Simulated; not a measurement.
All by the program, r2SCAN, independent particles, without spin-orbit coupling, without spin polarisation; meshes and broadenings differ.

**Question.** Order these by Drude plasma energy along the first axis, lowest first.
A. V (Im-3m), 13.9 Å³ an atom
B. HfC (Fm-3m), 12.6 Å³ an atom
C. Li (Im-3m), 21.6 Å³ an atom
D. LaB6 (Pm-3m), 10.3 Å³ an atom

**Answer.** B (3.68 eV), D (5.46 eV), C (6.89 eV), A (7.77 eV).

For reference: V, a metal, with a Drude term, main peak of the conductivity above 1 eV at 3.51 eV; HfC, a metal, with a Drude term, main peak of the conductivity above 1 eV at 7.81 eV; LaB6, a metal, with a Drude term, main peak of the conductivity above 1 eV at 6.71 eV; Li, a metal, with a Drude term, main peak of the conductivity above 1 eV at 4.94 eV.

Wall times in the study that this comes from, which may hold more runs than are used here, on shared hosts:

| run | level | formula | atoms | k-mesh | cutoff | dense mesh | hardware | wall time |
| --- | --- | --- | --- | --- | --- | --- | --- | --- |
| SCF and bands | r2SCAN | V | 1 | 11×11×11 | 500 eV | – | 4 threads of Intel Xeon at 2.70GHz | 1.3 s |
| SCF and optical response | r2SCAN | V | 1 | 14×14×14 | 500 eV | 18×18×18 | 4 threads of Intel Xeon at 2.70GHz | 12 s |
| SCF and bands | PBE | HfC | 2 | 8×8×8 | 420 eV | – | 4 threads of Intel Xeon Platinum 8488C (Sapphire Rapids) | 1.9 s |
| SCF and optical response | r2SCAN | HfC | 2 | 11×11×11 | 500 eV | 14×14×14 | 4 threads of Intel Xeon Platinum 8488C (Sapphire Rapids) | 18 s |
| SCF and bands | PBE | LaB6 | 7 | 6×6×6 | 420 eV | – | 4 threads of Arm Neoverse V1 | 1.9 s |
| SCF and optical response | r2SCAN | LaB6 | 7 | 6×6×6 | 500 eV | 6×6×6 | 4 threads of Arm Neoverse V1 | 79 s |
| SCF and bands | r2SCAN | Li | 1 | 10×10×10 | 500 eV | – | 4 threads of Intel Xeon at 2.50GHz (Skylake/Cascade Lake) | 1.5 s |
| SCF and optical response | r2SCAN | Li | 1 | 13×13×13 | 500 eV | 16×16×16 | 4 threads of Intel Xeon at 2.50GHz (Skylake/Cascade Lake) | 9 s |
